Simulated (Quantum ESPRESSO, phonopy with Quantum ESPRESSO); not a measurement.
# Grüneisen parameters and expansion of Be2C (Fm-3m), part 7 of 9

Aim: how the vibrations of Be2C shift with volume, and the expansion that follows.

Measurements to reproduce:
- heat capacity C_P per formula unit 43.3 J/mol/K near room temperature (given in “High-Throughput Prediction of Finite-Temperature Properties using the Quasi-Harmonic Approximation”, 2016, arXiv:1603.06924)

Quantum ESPRESSO 7.5; DFT LDA, scalar-relativistic, plane waves, GBRV ultrasoft pseudopotentials.

So far. Step 12 (Phonons, V/V0 1.015): No mode is imaginary beyond numerical noise along the path. The highest zone-centre mode (no LO–TO term) moved by -1.7 % for a volume change of +1.5 %. Step 12 (Phonons, V/V0 1.015): The time given is that of the 2 pw.x runs on displaced cells behind this step.

The database entry behind the starting cell differs from later determinations by our own check (0.1 to 0.3 % short, probably kX units), so it need not match the best structure at ambient conditions.

**13. Ground state at this cell, V/V0 0.985**

A tight ground state at this cell gives the energy of this member; its pressure is the stress at this cutoff, which can carry an offset from the finite basis.

This step: DFT LDA, scalar-relativistic, plane waves, GBRV ultrasoft pseudopotentials (Quantum ESPRESSO 7.5).

System of this step: Be2C. Symmetry: Fm-3m, No. 225, cubic system. Conventional cell: a = 4.248 Å, b = 4.248 Å, c = 4.248 Å, α = 90.00°, β = 90.00°, γ = 90.00°. Nearest to Be lie 4 C at 1.84 Å. C has 8 Be at 1.84 Å nearest. Farther neighbours are not listed.

The input, scf.in:

```
&CONTROL
  calculation = 'scf'
  prefix      = 'x'
  outdir      = './tmp'
  pseudo_dir  = './pseudo'
  tprnfor     = .true.
  tstress     = .true.
/
&SYSTEM
  ibrav       = 0
  nat         = 3
  ntyp        = 2
  ecutwfc     = 45.0
  ecutrho     = 270.0
  occupations = 'fixed'
  nbnd        = 8
/
&ELECTRONS
  conv_thr         = 1.0d-12
  mixing_beta      = 0.7
  electron_maxstep = 100
/
ATOMIC_SPECIES
 Be      9.0122  Be.upf
 C      12.0110  C.upf
CELL_PARAMETERS angstrom
     0.000000000    2.124013441    2.124013441
     2.124013441    0.000000000    2.124013441
     2.124013441    2.124013441    0.000000000
ATOMIC_POSITIONS crystal
 Be     0.250000000   0.250000000   0.250000000
 Be     0.750000000   0.750000000   0.750000000
 C      0.000000000   0.000000000   0.000000000
K_POINTS automatic
 12 12 12 0 0 0
```

Run with:

```bash
$ OMP_NUM_THREADS=1 mpirun -n 4 pw.x -nk 4 -in scf.in > scf.out
```

The program printed:

```text
[banner, memory and clock lines left out]
Program PWSCF v.7.5

     Message from routine setup:
     using ibrav=0 with symmetry is DISCOURAGED, use correct ibrav instead

     G-vector sticks info

     bravais-lattice index     =            0
     lattice parameter (alat)  =       5.6764  a.u.
     unit-cell volume          =     129.3297 (a.u.)^3
     number of atoms/cell      =            3
     number of atomic types    =            2
     number of electrons       =        12.00
[...]
atom    3 type  2   force =    -0.00000000    0.00000000   -0.00000000

     Total force =     0.000000     Total SCF correction =     0.000000

     Computing stress (Cartesian axis) and pressure

          total   stress  (Ry/bohr**3)                   (kbar)     P=       33.00
   0.00022430  -0.00000000   0.00000000           33.00       -0.00        0.00
  -0.00000000   0.00022430   0.00000000           -0.00       33.00        0.00
   0.00000000   0.00000000   0.00022430            0.00        0.00       33.00

     XML data file, charge density, pseudopotentials, collected wavefunctions
[key lines of the parts left out:]
!    total energy              =     -67.58289256 Ry
convergence has been achieved in  17 iterations
```

The job ended after 5.3 s (4 MPI ranks of Arm Neoverse N1, shared host).

The run ends at a pressure of 3.30 GPa.

**14. Born charges and dielectric tensor**

In a polar crystal the Born charges and ε∞ give the long-range dipole term that a finite supercell misses. They are those of this k-mesh and were not tested on a denser one; where the gap is small they converge slowly, and the LO modes with them.

The input, ph.in:

```
phonons
&INPUTPH
  prefix = 'x'
  outdir = './tmp'
  fildyn = 'x.dyn'
  tr2_ph = 1.0d-18
  epsil  = .true.
/
0.000000000 0.000000000 0.000000000
```

scf.in is that of step 13.

Run with:

```bash
$ OMP_NUM_THREADS=1 mpirun -n 4 ph.x -nk 4 -in ph.in > ph.out
```

The program printed:

```text
[banner, memory and clock lines left out]
Program PHONON v.7.5

     ./tmp/x.save/

     IMPORTANT: XC functional enforced from input :
     Exchange-correlation= PZ
                           (   1   1   0   0   0   0   0)
     Any further DFT definition will be discarded
     Please, verify this is what you really want

     G-vector sticks info

     Reading collected, re-writing distributed wavefunctions in ./tmp/

     Number and degeneracy of irreps per q-point
       N         xq(1)         xq(2)         xq(3)   N irreps
[...]
freq (    1) =      -0.936815 [THz] =     -31.248797 [cm-1]
     freq (    2) =      -0.936815 [THz] =     -31.248797 [cm-1]
     freq (    3) =      -0.936815 [THz] =     -31.248797 [cm-1]
[...]
freq (    8) =      22.029419 [THz] =     734.822326 [cm-1]
     freq (    9) =      22.029419 [THz] =     734.822326 [cm-1]
 **************************************************************************

     Mode symmetry, O_h (m-3m)  point group:

     freq (   1-   3) =        -31.2  [cm-1]   --> T_1u G_15  G_4- I
     freq (   4-   6) =        692.9  [cm-1]   --> T_1u G_15  G_4- I
     freq (   7-   9) =        734.8  [cm-1]   --> T_2g G_25' G_5+ R
```

Run time: 84 s. Hardware: 4 MPI ranks; 5.6 min of CPU time.

ε∞:

```
6.82 0.00 0.00
0.00 6.82 0.00
0.00 0.00 6.82
```

The Born charges sum to zero within 0.030 e; the rest is removed before use. Acoustic frequencies in this log differ from zero by the error of the sum rule, which ph.x does not impose.

**15. A displaced supercell**

One atom (for the harmonic constants) or a pair of atoms (for the cubic ones) is moved by a few hundredths of an ångström; the forces on all atoms give a column of force constants. The threshold is tight because the forces are small.

System of this step: Be2C. Symmetry: Cm, No. 8, monoclinic system. Conventional cell: a = 10.405 Å, b = 6.008 Å, c = 6.008 Å, α = 90.00°, β = 125.26°, γ = 90.00°. Nearest to Be lie 4 C at 1.82 to 1.86 Å. Be has 4 C at 1.84 Å nearest. Nearest to Be lie 4 C at 1.84 Å. Nearest to Be lie 4 C at 1.84 Å. Farther neighbours are not listed.

The input, disp-00001.in:

```
&CONTROL
  calculation = 'scf'
  prefix      = 'x'
  outdir      = './tmp'
  pseudo_dir  = './pseudo'
  tprnfor     = .true.
  disk_io     = 'none'
/
&SYSTEM
  ibrav       = 0
  nat         = 24
  ntyp        = 2
  ecutwfc     = 45.0
  ecutrho     = 270.0
  occupations = 'fixed'
  nbnd        = 50
/
&ELECTRONS
  conv_thr         = 1.0d-11
  mixing_beta      = 0.7
  electron_maxstep = 100
/
ATOMIC_SPECIES
 Be      9.0122  Be.upf
 C      12.0110  C.upf
CELL_PARAMETERS angstrom
     0.000000000    4.248026883    4.248026883
     4.248026883    0.000000000    4.248026883
     4.248026883    4.248026883    0.000000000
ATOMIC_POSITIONS crystal
 Be     0.128329107   0.125000000   0.125000000
 Be     0.625000000   0.125000000   0.125000000
 Be     0.125000000   0.625000000   0.125000000
 Be     0.625000000   0.625000000   0.125000000
 Be     0.125000000   0.125000000   0.625000000
 Be     0.625000000   0.125000000   0.625000000
 Be     0.125000000   0.625000000   0.625000000
 Be     0.625000000   0.625000000   0.625000000
 Be     0.375000000   0.375000000   0.375000000
 Be     0.875000000   0.375000000   0.375000000
 Be     0.375000000   0.875000000   0.375000000
 Be     0.875000000   0.875000000   0.375000000
 Be     0.375000000   0.375000000   0.875000000
 Be     0.875000000   0.375000000   0.875000000
 Be     0.375000000   0.875000000   0.875000000
 Be     0.875000000   0.875000000   0.875000000
 C      0.000000000   0.000000000   0.000000000
 C      0.500000000   0.000000000   0.000000000
 C      0.000000000   0.500000000   0.000000000
 C      0.500000000   0.500000000   0.000000000
 C      0.000000000   0.000000000   0.500000000
 C      0.500000000   0.000000000   0.500000000
 C      0.000000000   0.500000000   0.500000000
 C      0.500000000   0.500000000   0.500000000
K_POINTS automatic
 4 4 4 0 0 0
```

Run with:

```bash
$ OMP_NUM_THREADS=1 mpirun -n 2 pw.x -nk 2 -in disp-00001.in > disp-00001.out
```

The program printed:

```text
[banner, memory and clock lines left out]
Program PWSCF v.7.5

     Message from routine setup:
     using ibrav=0 with symmetry is DISCOURAGED, use correct ibrav instead

     G-vector sticks info

     bravais-lattice index     =            0
     lattice parameter (alat)  =      11.3528  a.u.
     unit-cell volume          =    1034.6379 (a.u.)^3
     number of atoms/cell      =           24
     number of atomic types    =            2
     number of electrons       =        96.00
[...]
atom    1 type  1   force =     0.00020975   -0.00797188   -0.00797188
     atom    2 type  1   force =    -0.00000103    0.00109826    0.00109826
     atom    3 type  1   force =     0.00058055   -0.00046430    0.00051302
[...]
atom   23 type  2   force =    -0.00002339   -0.00003032   -0.00003032
     atom   24 type  2   force =     0.00002490   -0.00003106   -0.00003106

     Total force =     0.012771     Total SCF correction =     0.000002
     Message from routine punch:
     Nothing written, as per user request (disk_io='none')
[key lines of the parts left out:]
!    total energy              =    -540.66267931 Ry
convergence has been achieved in  15 iterations
```

Run time: 4.4 min. Hardware: 2 MPI ranks.

**16. Lattice dynamics at this volume, V/V0 0.985**

This step: DFT LDA, scalar-relativistic, plane waves, GBRV ultrasoft pseudopotentials (phonopy with Quantum ESPRESSO 4.10.0 / 7.5).

Elapsed: 4.4 min, on 4 threads.

Phonopy, LO-TO term from ph.x's tensors. The phonon branches at the labelled points (cm⁻¹):

```
    point  branch 1  branch 2  branch 3  branch 4  branch 5  branch 6  branch 7  branch 8  branch 9
        Γ         0         0         0       693       693       736       736       736       981
  halfway       319       319       574       616       640       640       772       772       986
        X       439       439       458       634       634       777       777       816       989
  halfway       444       449       477       625       657       776       778       804       974
        U       445       478       531       596       710       771       772       778       933
jump to K       445       478       531       596       710       771       772       778       933
  halfway       339       384       560       625       638       729       747       758       934
        Γ         0         0         0       693       693       736       736       736       981
  halfway       304       304       480       671       671       727       727       732       948
        L       435       435       640       640       669       722       722       827       833
  halfway       465       491       535       613       696       719       784       820       865
        W       420       481       608       608       657       746       746       871       893
  halfway       427       472       499       644       646       752       792       806       958
        X       439       439       458       634       634       777       777       816       989
```

The phonon branches as a text plot (rows in cm⁻¹):

```
    969 |****************        ***********                 ****
    927 |                **     *           ***             *
    886 |                  *****               **      *****
    845 |                                        ********  **
    804 |          ******  ***                  *   ***      ****
    763 | ***************************          *    ** **********
    721 |****             ******************************** **
    680 |*****  **      **       ************** **********
    639 |    ************     *****            ******     *******
    598 |     **         ** ****                  ** *******
    557 |     ****         ***  *            **     ** **   *
    515 |         *      *****                        *      *
    474 |          ********   **            *       *************
    433 |    *     ***********   **             *****  **********
    392 |       ***           ***          *   *
    350 |                       *            **
    309 |  ** **                 ****       *
    268 |    *                   **      **
    227 |                          **      *
    186 |  **                      **
    144 | *                          *  ***
    103 | *                          *  *
     62 |
     21 |*                            **
         Γ           X  U|K            Γ         L        W     X
```

No mode is imaginary beyond numerical noise along the path. The highest zone-centre mode (no LO–TO term) moved by +1.8 % for a volume change of -1.5 %.

The time given is that of the 2 pw.x runs on displaced cells behind this step.

**17. Self-consistent run, V/V0 1.03**

A tight ground state at this cell gives the energy of this member; its pressure is the stress at this cutoff, which can carry an offset from the finite basis.

This step: DFT LDA, scalar-relativistic, plane waves, GBRV ultrasoft pseudopotentials (Quantum ESPRESSO 7.5).

System of this step: Be2C. It takes space group Fm-3m (No. 225, cubic). Conventional cell: a = 4.312 Å, b = 4.312 Å, c = 4.312 Å, α = 90.00°, β = 90.00°, γ = 90.00°. Nearest to Be lie 4 C at 1.87 Å. C has 8 Be at 1.87 Å nearest. Farther neighbours are not listed.

scf.in: that of step 14 with these lines changed.

```diff
@@ -26,5 +26,5 @@
 CELL_PARAMETERS angstrom
-     0.000000000    2.124013441    2.124013441
-     2.124013441    0.000000000    2.124013441
-     2.124013441    2.124013441    0.000000000
+     0.000000000    2.155878388    2.155878388
+     2.155878388    0.000000000    2.155878388
+     2.155878388    2.155878388    0.000000000
 ATOMIC_POSITIONS crystal
```

Run with:

```bash
$ OMP_NUM_THREADS=1 mpirun -n 4 pw.x -nk 4 -in scf.in > scf.out
```

The program printed:

```text
[banner, memory and clock lines left out]
Program PWSCF v.7.5

     Message from routine setup:
     using ibrav=0 with symmetry is DISCOURAGED, use correct ibrav instead

     G-vector sticks info

     bravais-lattice index     =            0
     lattice parameter (alat)  =       5.7615  a.u.
     unit-cell volume          =     135.2382 (a.u.)^3
     number of atoms/cell      =            3
     number of atomic types    =            2
     number of electrons       =        12.00
[...]
atom    3 type  2   force =    -0.00000000    0.00000000    0.00000000

     Total force =     0.000000     Total SCF correction =     0.000000

     Computing stress (Cartesian axis) and pressure

          total   stress  (Ry/bohr**3)                   (kbar)     P=      -61.32
  -0.00041685   0.00000000   0.00000000          -61.32        0.00        0.00
   0.00000000  -0.00041685   0.00000000            0.00      -61.32        0.00
   0.00000000   0.00000000  -0.00041685            0.00        0.00      -61.32

     XML data file, charge density, pseudopotentials, collected wavefunctions
[key lines of the parts left out:]
!    total energy              =     -67.58235647 Ry
convergence has been achieved in  15 iterations
```

Run time: 5.5 s. Hardware: 4 MPI ranks; 21 s of CPU time.

The run ends at a pressure of -6.13 GPa.

**18. Born charges and dielectric tensor**

In a polar crystal the Born charges and ε∞ give the long-range dipole term that a finite supercell misses. They are those of this k-mesh and were not tested on a denser one; where the gap is small they converge slowly, and the LO modes with them.

ph.in is that of step 14.

scf.in is that of step 17.

Run with:

```bash
$ OMP_NUM_THREADS=1 mpirun -n 4 ph.x -nk 4 -in ph.in > ph.out
```

The program printed:

```text
[banner, memory and clock lines left out]
Program PHONON v.7.5

     ./tmp/x.save/

     IMPORTANT: XC functional enforced from input :
     Exchange-correlation= PZ
                           (   1   1   0   0   0   0   0)
     Any further DFT definition will be discarded
     Please, verify this is what you really want

     G-vector sticks info

     Reading collected, re-writing distributed wavefunctions in ./tmp/

     Number and degeneracy of irreps per q-point
       N         xq(1)         xq(2)         xq(3)   N irreps
[...]
freq (    1) =      -0.504216 [THz] =     -16.818829 [cm-1]
     freq (    2) =      -0.504216 [THz] =     -16.818829 [cm-1]
     freq (    3) =      -0.504216 [THz] =     -16.818829 [cm-1]
[...]
freq (    8) =      20.908925 [THz] =     697.446670 [cm-1]
     freq (    9) =      20.908925 [THz] =     697.446670 [cm-1]
 **************************************************************************

     Mode symmetry, O_h (m-3m)  point group:

     freq (   1-   3) =        -16.8  [cm-1]   --> T_1u G_15  G_4- I
     freq (   4-   6) =        640.5  [cm-1]   --> T_1u G_15  G_4- I
     freq (   7-   9) =        697.4  [cm-1]   --> T_2g G_25' G_5+ R
```

Wall time 92 s (4 MPI ranks); 6.1 min of CPU time.

The Born charges sum to zero within 0.030 e; the rest is removed before use. Acoustic frequencies in this log differ from zero by the error of the sum rule, which ph.x does not impose.

**19. A displaced supercell**

One atom (for the harmonic constants) or a pair of atoms (for the cubic ones) is moved by a few hundredths of an ångström; the forces on all atoms give a column of force constants. The threshold is tight because the forces are small.

System of this step: Be2C. The structure is monoclinic, space group Cm (No. 8). Conventional cell: a = 10.562 Å, b = 6.098 Å, c = 6.098 Å, α = 90.00°, β = 125.26°, γ = 90.00°. Nearest to Be lie 4 C at 1.85 to 1.88 Å. Be has 4 C at 1.87 Å nearest. Nearest to Be lie 4 C at 1.87 Å. Be has 4 C at 1.87 Å nearest. Farther neighbours are not listed.

disp-00001.in: that of step 15 with these lines changed.

```diff
@@ -26,7 +26,7 @@
 CELL_PARAMETERS angstrom
-     0.000000000    4.248026883    4.248026883
-     4.248026883    0.000000000    4.248026883
-     4.248026883    4.248026883    0.000000000
+     0.000000000    4.311756776    4.311756776
+     4.311756776    0.000000000    4.311756776
+     4.311756776    4.311756776    0.000000000
 ATOMIC_POSITIONS crystal
- Be     0.128329107   0.125000000   0.125000000
+ Be     0.128279901   0.125000000   0.125000000
  Be     0.625000000   0.125000000   0.125000000
```

Run with:

```bash
$ OMP_NUM_THREADS=1 mpirun -n 2 pw.x -nk 2 -in disp-00001.in > disp-00001.out
```

The program printed:

```text
[banner, memory and clock lines left out]
Program PWSCF v.7.5

     Message from routine setup:
     using ibrav=0 with symmetry is DISCOURAGED, use correct ibrav instead

     G-vector sticks info

     bravais-lattice index     =            0
     lattice parameter (alat)  =      11.5231  a.u.
     unit-cell volume          =    1081.9056 (a.u.)^3
     number of atoms/cell      =           24
     number of atomic types    =            2
     number of electrons       =        96.00
[...]
atom    1 type  1   force =     0.00018066   -0.00715813   -0.00715813
     atom    2 type  1   force =    -0.00000088    0.00106144    0.00106144
     atom    3 type  1   force =     0.00055967   -0.00045777    0.00049723
[...]
atom   23 type  2   force =    -0.00002221   -0.00002770   -0.00002770
     atom   24 type  2   force =     0.00002357   -0.00002824   -0.00002824

     Total force =     0.011530     Total SCF correction =     0.000002
     Message from routine punch:
     Nothing written, as per user request (disk_io='none')
[key lines of the parts left out:]
!    total energy              =    -540.65840504 Ry
convergence has been achieved in  13 iterations
```

The job ended after 4.3 min (2 MPI ranks).

(Part 7 of 9 ends here.)

[Logs are printed without paths, hosts, clocks, repeated set-up lines and the standing remarks that a program may print on its own settings, such as how far it seeks lower states.]

[Hosts, paths, dates, database ids (printed as entryN), source tags and the programs' standing remarks are cut or masked in the printed files.]

[A step with changed settings may run another functional than the one named; its input shows which.]

[Of the runs on displaced cells, only some may be shown.]
